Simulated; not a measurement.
## How KMgF3 absorbs and reflects light

Aim: the dielectric function of KMgF3, and the optical constants that follow from it.

Method: DFT, PBE, plane-wave PAW, default files, scalar-relativistic, independent-particle optical response without local fields.

## Step 1: The starting structure

It takes space group Pm-3m (No. 221, cubic). Conventional cell: a = 3.986 Å, b = 3.986 Å, c = 3.986 Å, α = 90.00°, β = 90.00°, γ = 90.00°. Nearest to K lie 12 F at 2.82 Å. Nearest to Mg lie 6 F at 1.99 Å. Nearest to F lie 2 Mg at 1.99 Å and 4 K at 2.82 Å. Farther neighbours and most contacts between anions are not listed.

## Step 2: Ground state and bands

First the ground state: is it a metal or has it a gap?

This step: DFT, PBE, plane-wave PAW, default files, scalar-relativistic, ground state.

Contents of input.yaml:

```yaml
crystal:
  lattice:
    - [3.9859, 0.0, 0.0]
    - [0.0, 3.9859, 0.0]
    - [0.0, 0.0, 3.9859]
  atoms:
    - { symbol: K, position: [0.5, 0.5, 0.5] }
    - { symbol: Mg, position: [0.0, 0.0, 0.0] }
    - { symbol: F, position: [0.0, 0.0, 0.5] }
    - { symbol: F, position: [0.0, 0.5, 0.0] }
    - { symbol: F, position: [0.5, 0.0, 0.0] }
kpoints:
  mp_grid: { grid: [6, 6, 6] }
  band_path:
    path:
      - [[0.0, 0.0, 0.0], [0.0, 0.5, 0.0], [0.5, 0.5, 0.0], [0.0, 0.0, 0.0], [0.5, 0.5, 0.5], [0.0, 0.5, 0.0]]
      - [[0.5, 0.5, 0.0], [0.5, 0.5, 0.5]]
    npoints: 11
scf:
  occupations: { method: fermi_dirac, width: 0.05 }
  n_extra_bands: 9
hamiltonian:
  xc: pbe
  pseudopotentials: { kind: paw }
output:
  forces: true
  stress: true
  populations: true
  write_bands: true
  write_density: true
  write_potential: true
  elf: true
  volumetric_format: npy
```

Launch:

```bash
$ dft run input.yaml --threads 2 --pin off --max-ram 5120MiB --backend cpu --events-out ev --progress --plain --runs-dir out
```

Numbers of over 12 decimals in the logs are rounded to 6 here.

Output:

```text
scf.n_extra_bands = 9 over 20 filled bands (N_el = 40.0): the run solves 29 bands
Engine: dft, x86_64-unknown-linux-gnu
Pseudopotentials: kind: paw
Pseudopotential: K, paw, valence charge 9, recommended cutoff 420 eV (normal), K.paw
Pseudopotential: Mg, paw, valence charge 10, recommended cutoff 420 eV (normal), Mg.paw
Pseudopotential: F, paw, valence charge 7, recommended cutoff 420 eV (normal), F.paw
Functional definition: PBE
  parameter kappa = 0.804
  parameter beta = 0.066725
  exchange = pbe_x(kappa = kappa, mu = beta*pi^2/3)
  correlation = pbe_c(beta = beta)
Crystal: 5 atoms, lattice volume = 63.326 Å³
Basis set: ecut = 420 eV, 1237 PW (Γ), exchange–correlation on 54×54×54 points (8 copies of the dense FFT grid, shifted against one another)
Bands: 29, of which v1, the nominal top of the filled ones, is band 20 counted from 1 (19 counted from 0)
Symmetry: 48 space group operations
Space group: Pm-3m (ITA 221), of the structure as read, at distance tolerance 4.0e-5 Å
k-points: 20 of 216
Non-local potential: K, projectors of the file, l = 0: 3, l = 1: 2, l = 2: 2
Non-local potential: Mg, projectors of the file, l = 0: 3, l = 1: 2, l = 2: 1
Non-local potential: F, projectors of the file, l = 0: 2, l = 1: 2, l = 2: 1
PAW form: soft (Blöchl's): semilocal exchange-correlation on the pseudo side does not see the compensation charge
PAW one-centre angular grid: K, 110 points (default); XC on 64 Gauss nodes
PAW one-centre angular grid: Mg, 110 points (default); XC on 64 Gauss nodes
PAW one-centre angular grid: F, 110 points (default); XC on 64 Gauss nodes
Initial density: superposition of atomic densities (neutral atoms: chi_scale 0, normalization atom), corrected by the library's trained network
Initial wavefunctions: pseudopotential atomic-orbital guess
Functional: x = pbe(κ = 0.804, μ = 0.219515), c = pbe(β = 0.066725)
SCF iter   1: F=—  HF=-5894.699995 eV  |F-HF|=—  |Δ(HF+E_count)|=         —  Δρ=4.97e-4  dr2=4.22e-5  ethr=1.77e-3  ⟨swp⟩=6.0  Hψ=2826  notcnv=0  defer=8
preconditioner: auto → Resta (q_TF=auto, 2.527 Å⁻¹)  ε∞=2.6  [insulator: Δε(μ)=7.328 eV  Ē_g=20.673 eV  σ=0.050 eV  W_gap=1.00  n_scr=18 (ndim 8)  ℏωp=26.4 eV  f_vac=0.032  D(μ)=0.00/eV (n_scr^D=0)  ε∞_Penn≈2.6]
SCF iter   2: F=—  HF=-5894.699546 eV  |F-HF|=—  |Δ(HF+E_count)|=   4.50e-4  Δρ=4.87e-4  dr2=8.13e-5  ethr=1.05e-7  ⟨swp⟩=3.0  Hψ=1368  notcnv=0  defer=28
SCF iter   3: F=—  HF=-5894.699594 eV  |F-HF|=—  |Δ(HF+E_count)|=   4.83e-5  Δρ=2.08e-4  dr2=1.35e-5  ethr=1.05e-7  ⟨swp⟩=2.0  Hψ=710  notcnv=0  defer=28
SCF iter   4: F=—  HF=-5894.699661 eV  |F-HF|=—  |Δ(HF+E_count)|=   6.64e-5  Δρ=7.54e-5  dr2=2.23e-6  ethr=3.38e-8  ⟨swp⟩=2.0  Hψ=825  notcnv=0  defer=28
SCF iter   5: F=—  HF=-5894.699661 eV  |F-HF|=—  |Δ(HF+E_count)|=   7.20e-7  Δρ=4.24e-5  dr2=7.80e-7  ethr=5.58e-9  ⟨swp⟩=2.6  Hψ=861  notcnv=0  defer=28
SCF iter   6: F=—  HF=-5894.699661 eV  |F-HF|=—  |Δ(HF+E_count)|=   1.62e-7  Δρ=1.65e-5  dr2=1.27e-7  ethr=1.95e-9  ⟨swp⟩=2.2  Hψ=717  notcnv=0  defer=28
SCF iter   7: F=-5894.699661 eV  HF=-5894.699661 eV  |F-HF|=2.29e-8  |Δ(HF+E_count)|=   3.46e-8  Δρ=7.17e-6  dr2=2.58e-8  ethr=2.50e-10  ⟨swp⟩=11.2  Hψ=3538  notcnv=0
SCF 1 converged in 7 iterations: F = -5894.699661 eV  dr2 = 2.58e-8
  greatest PAW one-centre occupation: 1.000 electrons in one spin orbital (limit 2), on the Mg atom at site 1 (counted from 0), in its partial waves of l = 0
NSCF: frozen V_eff on 68 k-points
SCF converged after 7 iterations
Free energy (F): -5894.699661 eV
Harris-Foulkes:  -5894.699661 eV  (|F-HF|=2.29e-8)
Internal energy: -5894.699661 eV  (E = F + TS)
E sigma→0 (E₀):  -5894.699661 eV
Fermi energy:    6.594607 eV
--- Per-component energies (eV) ---
  E_band       = -499.948162
  E_kinetic    = 956.884484
  E_local      = -3733.154309  (includes V_loc(G=0)·N_el)
  E_nonlocal   = 327.933499
  E_hartree    = 1358.733089
  E_xc         = -407.271684
  E_vxc        = -513.984885  (∫ρ·V_xc dr)
  E_paw        = -1676.193372  (= ΣΔE_a)
  E_vpaw       = -255.091750  (= ΣTr[D̂ρ^β])
  E_aug_tail   = 0.006186  (compensation charges beyond the density's cutoff)
  E_ewald      = -2721.637555
  E_smearing   = -0.000000  (= −TS)
  E_closure    = 0.000000  (closes the sum)
  Σ components = -5894.699661   (vs F -5894.699661, Δ=0.00e0)
--- Forces (eV/Å), atoms counted from 1 ---
  atom   1  K      0.00000000    -0.00000000     0.00000000
  atom   2  Mg    -0.00000000     0.00000000     0.00000000
  atom   3  F      0.00000000     0.00000000    -0.00000000
  atom   4  F      0.00000000    -0.00000000     0.00000000
  atom   5  F     -0.00000000    -0.00000000     0.00000000
  max |Σ_I F_I| component: 5.85e-29 eV/Å
--- Stress (GPa, compression-positive) ---
        3.783162       0.000000       0.000000
       -0.000000       3.783162       0.000000
        0.000000       0.000000       3.783162
  P = ⅓ Tr σ = 3.7832 GPa (37.832 kbar)
--- Band table (eV; the first three rows and the last of 20) ---
  k-point 0: bands = [... 16 lower, 2.2269, 2.5303, 2.5303, 2.5303, 10.1856, 12.9408, 12.9408, 15.0660, ... 5 higher]
  k-point 1: bands = [... 16 lower, 2.1707, 2.2738, 2.4775, 2.4775, 10.6665, 13.1827, 13.2273, 15.1884, ... 5 higher]
  k-point 2: bands = [... 16 lower, 2.0534, 2.0534, 2.3743, 2.3743, 11.8416, 13.6901, 13.6943, 15.4708, ... 5 higher]
  k-point 19: bands = [... 16 lower, 1.7427, 2.8510, 2.8510, 2.8510, 13.3132, 13.3132, 13.3132, 16.8150, ... 5 higher]
--- Löwdin populations: 5 sites ---
  site symbol       q [e]
     0      K      8.1795
     1     Mg      8.3289
     2      F      7.7738
     3      F      7.7738
     4      F      7.7738
  spilling = 0.004251 (of n_electrons = 40.000000)
```

Wall time 5.8 s (2 threads of Intel Xeon Platinum 8259CL at 2.50GHz (Skylake/Cascade Lake), shared host); peak memory 0.4 GiB; 4.7 s of CPU time.

Numbers from this step:

- free energy: -5894.6997 eV
- Fermi energy: 6.595 eV
- gap by band count: 7.335 eV
- electrons: 40
- symmetry operations: 48
- pressure: 3.783 GPa
- gap on the k-mesh: 7.335 eV
- volume: 63.33 Å³
- gap on the path: 7.335 eV
- least direct gap on the path: 7.655 eV

There is a gap, 7.33 eV on the path, so no carriers' term is needed. The cell is left with a pressure of 3.8 GPa, as it stands unrelaxed at this level.

The electronic bands at the labelled points (eV, zero at the Fermi level; v1 is the highest filled band, c1 the lowest empty one):

| point | v4 | v3 | v2 | v1 | c1 | c2 | c3 | c4 |
| --- | --- | --- | --- | --- | --- | --- | --- | --- |
| Γ | -4.37 | -4.06 | -4.06 | -4.06 | 3.59 | 6.35 | 6.35 | 8.47 |
| 0.45 of the way | -4.46 | -4.46 | -4.15 | -4.15 | 4.45 | 6.77 | 6.83 | 8.69 |
| X | -4.60 | -4.60 | -4.27 | -4.27 | 6.39 | 6.73 | 7.37 | 9.03 |
| 0.45 of the way | -4.68 | -4.45 | -4.38 | -4.06 | 6.97 | 6.97 | 7.83 | 8.88 |
| M | -4.78 | -4.63 | -4.63 | -3.76 | 7.18 | 7.95 | 8.91 | 8.91 |
| 0.45 of the way | -4.61 | -4.37 | -4.36 | -4.03 | 5.67 | 7.33 | 7.70 | 8.67 |
| Γ | -4.37 | -4.06 | -4.06 | -4.06 | 3.59 | 6.35 | 6.35 | 8.47 |
| 0.45 of the way | -4.89 | -4.11 | -4.10 | -4.10 | 5.65 | 7.53 | 7.53 | 8.64 |
| R | -4.85 | -3.74 | -3.74 | -3.74 | 6.72 | 6.72 | 6.72 | 10.22 |
| 0.55 of the way | -4.78 | -4.18 | -4.14 | -4.01 | 6.98 | 7.21 | 8.05 | 8.26 |
| X | -4.60 | -4.60 | -4.27 | -4.27 | 6.39 | 6.73 | 7.37 | 9.03 |
| jump to M | -4.78 | -4.63 | -4.63 | -3.76 | 7.18 | 7.95 | 8.91 | 8.91 |
| 0.45 of the way | -4.86 | -4.11 | -4.11 | -3.76 | 6.99 | 7.51 | 7.51 | 8.55 |
| R | -4.85 | -3.74 | -3.74 | -3.74 | 6.72 | 6.72 | 6.72 | 10.22 |

Valence density in the ac plane at fractional y = 0.000, with atoms of Mg and F within 0.2 Å of it. It is the smooth field of the valence electrons, not physical close to the nuclei.

Ten steps, logarithmic in the rise over the least value, from '_' (0 e/Å³) to '@' (27 e/Å³), each cell a mean:
```
@@##--..::++####**==::..++%%
**==..__..--++++==::..__::++
::..______..::::::..______..
::....__________________..::
==--::..______________..::==
##**--..______________::==**
%%##==::______________::++##
##**==..______________::++##
++==::..______________..--++
::::..__________________..::
....______....::....______..
==--..__..::====--::..__..--
%%##--..::==**##**--....==##
@@%%==..::++##%%##==::::**@@
```
Atoms in or near the plane, at fractional coordinates: Mg at (0.00, 0.00), F at (0.00, 0.50), F at (0.50, 0.00).

Electrostatic potential energy in the ac plane at fractional y = 0.000, with atoms of Mg and F within 0.2 Å of it. With pseudopotentials it is smooth inside the atoms' cores, unlike the true potential.

Ten even steps from '0' (-57 eV) to '9' (10 eV), each cell a mean:
```
01589632379740
34789865699864
78899999999987
89999999999999
67999999999997
34899999999963
23699999999952
23799999999963
56999999999986
89999999999999
88999999999988
46899976899875
01689633479841
00488522368730
```
Atoms in or near the plane, at fractional coordinates: Mg at (0.00, 0.00), F at (0.00, 0.50), F at (0.50, 0.00).

## Step 3: Spectrum

The spectrum is a sum over vertical transitions between filled and empty bands at the fixed density, so many empty bands are needed.

This step: DFT, PBE, plane-wave PAW, default files, scalar-relativistic, independent-particle optical response without local fields.

input.yaml, the sections that differ from step 2:

```yaml
kpoints:
  mp_grid: { grid: [6, 6, 6] }
scf:
  occupations: { method: fixed }
output:
  optics:
    e_range: [0, 40]
    de: 0.05
    sigma: 0.15
    nscf_kmesh: { grid: [6, 6, 6] }
    bands: auto
# crystal, hamiltonian: as in step 2
```

Output:

```text
[...]
Crystal: 5 atoms, lattice volume = 63.326 Å³
Basis set: ecut = 420 eV, 1237 PW (Γ)
Bands: 25, of which v1, the nominal top of the filled ones, is band 20 counted from 1 (19 counted from 0)
Symmetry: 48 space group operations
[...]
k-points: 20 of 216
[...]
SCF iter   1: F=—  HF=-5894.700541 eV  |F-HF|=—  |Δ(HF+E_count)|=         —  Δρ=4.93e-4  dr2=3.87e-5  ethr=1.77e-3  ⟨swp⟩=4.4  Hψ=2105  notcnv=0  defer=31
[...]
SCF iter   9: F=-5894.700264 eV  HF=-5894.700264 eV  |F-HF|=1.82e-12  |Δ(HF+E_count)|=  9.09e-12  Δρ=7.17e-8  dr2=2.03e-12  ethr=1.00e-12  ⟨swp⟩=8.2  Hψ=1940  notcnv=0
SCF 1 converged in 9 iterations: F = -5894.700264 eV  dr2 = 2.03e-12
[...]
NSCF: frozen V_eff on 20 k-points
output.optics: what the bands over the 89 summed would add to eps1, eps2 and the energy-loss function is held between a lower and an upper bound (5 Lanczos steps). eps1, eps2 and their loss function (loss_summed_bands) are given on every row as the summed bands alone make them. Along an axis, on a row where the two bounds hold the loss function to about 1 % of the greater of itself and 0.5 % of |1/eps|, its cell (loss_completed) is given, with the completed eps1 and eps2 that it is formed of (a cell that is left empty reads nan in the table and null in the record). The two bounds hold it so along every axis on all 801 rows up to 40.000 eV. [rest of the remark cut]
SCF converged after 9 iterations
Free energy (F): -5894.700264 eV
[...]
Internal energy: -5894.700264 eV  (E = F + TS)
E sigma→0 (E₀):  -5894.700264 eV
Fermi energy:    2.851695 eV
[...]
--- Band table (eV; the first three rows and the last of 20) ---
  k-point 0: bands = [... 16 lower, 2.2275, 2.5311, 2.5311, 2.5311, 10.1860, 12.9411, 12.9411, 15.0659, ... 1 higher]
  k-point 1: bands = [... 16 lower, 2.1714, 2.2746, 2.4783, 2.4783, 10.6670, 13.1830, 13.2276, 15.1883, ... 1 higher]
  k-point 2: bands = [... 16 lower, 2.0541, 2.0541, 2.3751, 2.3751, 11.8421, 13.6904, 13.6945, 15.4706, ... 1 higher]
  k-point 19: bands = [... 16 lower, 1.7439, 2.8517, 2.8517, 2.8517, 13.3133, 13.3133, 13.3133, 16.8148, ... 1 higher]
```

Wall time 24 s (2 threads); peak memory 0.85 GiB.

Numbers from this step:

```
electronic dielectric constant ε∞, mean over x, y and z (by symmetry where fewer were run) : 2.170
absorption onset, first axis (α over 10⁴ cm⁻¹, or the direct gap if that lies higher)      : 7.655 eV
main peak of Im epsilon, first axis                                                        : 21.78 eV
centre of weight of the strongest loss peak in the window                                  : 25.87 eV
least direct gap on the mesh                                                               : 7.655 eV
bands summed                                                                               : 89
spectra valid up to                                                                        : 56.3819 eV
program's estimate of the k-sum error in Im epsilon                                        : 0.04 %
electrons in the f-sum                                                                     : 24.68
```

The Im ε, any direction has structure finer than the step of the table below, so its rows give means over 2 eV, whole bins alone (the curve runs from 0 to 40 eV). Peaks (eV: height): 11.5: 2.78, 13.0: 1.63, 16.3: 1.88, 17.8: 2.02, 20.0: 3.22, 21.8: 4.83, 23.4: 1.89.

The Im ε, any direction by photon energy; means over each step:

photon energy (eV), Im ε, any direction and a bar:
```
        6       0.00 
        8       0.27 ###
       10       0.99 ############
       12       1.78 #####################
       14       0.92 ###########
       16       1.00 ############
       18       1.57 ##################
       20       2.55 ##############################
       22       2.35 ############################
       24       0.97 ###########
       26       0.61 #######
       28       0.42 #####
       30       0.51 ######
       32       0.29 ###
       34       0.19 ##
       36       0.20 ##
       38       0.19 ##
```

The Re ε, any direction by photon energy:

photon energy (eV), Re ε, any direction and a bar from the least value:
```
        0       2.17 #########################
        1       2.18 #########################
        2       2.19 #########################
        3       2.22 #########################
        4       2.26 #########################
        5       2.33 ##########################
        6       2.43 ##########################
        7       2.61 ###########################
        8       2.96 #############################
        9       2.92 #############################
       10       3.12 ##############################
       11       3.06 ##############################
       12       1.12 ###################
       13       1.71 ######################
       14       1.63 ######################
       15       1.83 #######################
       16       2.65 ###########################
       17       2.36 ##########################
       18       1.76 ######################
       19       2.35 ##########################
       20       1.70 ######################
       21       1.06 ##################
       22      -2.23 
       23       0.09 #############
       24       0.05 #############
       25       0.04 #############
       26       0.23 ##############
       27       0.32 ##############
       28       0.45 ###############
       29       0.63 ################
       30       0.58 ################
       31       0.38 ###############
       32       0.48 ###############
       33       0.56 ################
       34       0.66 ################
       35       0.71 #################
       36       0.76 #################
       37       0.74 #################
       38       0.80 #################
       39       0.82 #################
       40       0.87 #################
```

The refractive index n and extinction k by photon energy:

| photon energy (eV) | n | k |
| --- | --- | --- |
| 0 | 1.47 | 0 |
| 1 | 1.47 | 0 |
| 2 | 1.48 | 0 |
| 3 | 1.49 | 0 |
| 4 | 1.50 | 0 |
| 5 | 1.53 | 0 |
| 6 | 1.56 | 0 |
| 7 | 1.62 | 0 |
| 8 | 1.72 | 0.0914 |
| 9 | 1.72 | 0.165 |
| 10 | 1.78 | 0.211 |
| 11 | 1.84 | 0.572 |
| 12 | 1.22 | 0.599 |
| 13 | 1.43 | 0.571 |
| 14 | 1.29 | 0.197 |
| 15 | 1.38 | 0.259 |
| 16 | 1.68 | 0.403 |
| 17 | 1.56 | 0.269 |
| 18 | 1.44 | 0.551 |
| 19 | 1.65 | 0.611 |
| 20 | 1.63 | 0.984 |
| 21 | 1.21 | 0.632 |
| 22 | 0.959 | 1.78 |
| 23 | 0.617 | 0.535 |
| 24 | 0.612 | 0.567 |
| 25 | 0.587 | 0.554 |
| 26 | 0.670 | 0.471 |
| 27 | 0.680 | 0.373 |
| 28 | 0.730 | 0.288 |
| 29 | 0.823 | 0.225 |
| 30 | 0.824 | 0.308 |
| 31 | 0.687 | 0.306 |
| 32 | 0.731 | 0.227 |
| 33 | 0.758 | 0.113 |
| 34 | 0.820 | 0.116 |
| 35 | 0.854 | 0.123 |
| 36 | 0.876 | 0.112 |
| 37 | 0.868 | 0.106 |
| 38 | 0.900 | 0.106 |
| 39 | 0.911 | 0.114 |
| 40 | 0.940 | 0.122 |

The loss function −Im 1/ε at q → 0, any direction has structure finer than the step of the table below, so its rows give means over 1 eV, whole bins alone (the curve runs from 0 to 40 eV). Peaks (eV: height): 12.0: 0.430, 20.9: 0.516, 23.0: 1.49, 23.9: 1.44, 25.1: 1.62, 26.6: 1.50, 31.1: 1.32.

Loss function −Im 1/ε at q → 0, any direction against energy loss; means over each step:

energy loss (eV), loss function −Im 1/ε at q → 0, any direction and a bar:
```
        7       0.00 
        8       0.03 #
        9       0.06 #
       10       0.07 ##
       11       0.15 ###
       12       0.34 #######
       13       0.30 ######
       14       0.23 #####
       15       0.18 ####
       16       0.18 ####
       17       0.17 ####
       18       0.23 #####
       19       0.21 ####
       20       0.24 #####
       21       0.34 #######
       22       0.26 #####
       23       0.89 ###################
       24       1.10 #######################
       25       1.34 ############################
       26       1.40 ##############################
       27       1.42 ##############################
       28       1.14 ########################
       29       0.79 #################
       30       0.88 ###################
       31       1.19 #########################
       32       0.93 ####################
       33       0.54 ###########
       34       0.41 #########
       35       0.38 ########
       36       0.34 #######
       37       0.31 #######
       38       0.28 ######
       39       0.28 ######
```

Values under 1 per cm are given as 1. The absorption coefficient, any direction by photon energy:

| photon energy (eV) | absorption coefficient, any direction (1/cm) |
| --- | --- |
| 0.00 | 1 |
| 1.00 | 1 |
| 2.00 | 1 |
| 3.00 | 1 |
| 4.00 | 1 |
| 5.00 | 1 |
| 6.00 | 1 |
| 7.00 | 1 |
| 8.00 | 74141 |
| 9.00 | 1.5e5 |
| 10.00 | 2.1e5 |
| 11.00 | 6.4e5 |
| 12.00 | 7.3e5 |
| 13.00 | 7.5e5 |
| 14.00 | 2.8e5 |
| 15.00 | 3.9e5 |
| 16.00 | 6.5e5 |
| 17.00 | 4.6e5 |
| 18.00 | 1.0e6 |
| 19.00 | 1.2e6 |
| 20.00 | 2.0e6 |
| 21.00 | 1.3e6 |
| 22.00 | 4.0e6 |
| 23.00 | 1.2e6 |
| 24.00 | 1.4e6 |
| 25.00 | 1.4e6 |
| 26.00 | 1.2e6 |
| 27.00 | 1.0e6 |
| 28.00 | 8.2e5 |
| 29.00 | 6.6e5 |
| 30.00 | 9.4e5 |
| 31.00 | 9.6e5 |
| 32.00 | 7.4e5 |
| 33.00 | 3.8e5 |
| 34.00 | 4.0e5 |
| 35.00 | 4.4e5 |
| 36.00 | 4.1e5 |
| 37.00 | 4.0e5 |
| 38.00 | 4.1e5 |
| 39.00 | 4.5e5 |
| 40.00 | 4.9e5 |

Optical constants at common wavelengths, from n + ik = √ε:

| wavelength (nm) | n | k | R (%) | 1/α |
| --- | --- | --- | --- | --- |
| 1550 | 1.47 | 0.000 | 3.7 | over 1 mm |
| 633 | 1.48 | 0.000 | 3.7 | over 1 mm |
| 450 | 1.49 | 0.000 | 3.8 | over 1 mm |
| 405 | 1.49 | 0.000 | 3.9 | over 1 mm |
| 365 | 1.50 | 0.000 | 3.9 | over 1 mm |
| 248 | 1.53 | 0.000 | 4.3 | over 1 mm |
| 193 | 1.58 | 0.000 | 5.0 | over 1 mm |

A film 1 µm thick would pass 93 % of daylight and look colourless in transmission (x = 0.313, y = 0.329).

The f-sum over the summed bands holds 24.7 of the cell's 40 electrons outside the frozen cores, 22 of which lie in bands more than 12 eV below the Fermi level, whose transitions come at higher energies. Up to 40 eV the strength has a mean oscillator energy of 18.5 eV, close to the main peak.

(Part 1 of 2 ends here.)

[Logs are printed without paths, hosts, clocks, repeated set-up lines and the standing remarks that a program may print on its own settings, such as how far it seeks lower states.]

[Hosts, paths, dates, database ids (printed as entryN), source tags and the programs' standing remarks are cut or masked in the printed files.]
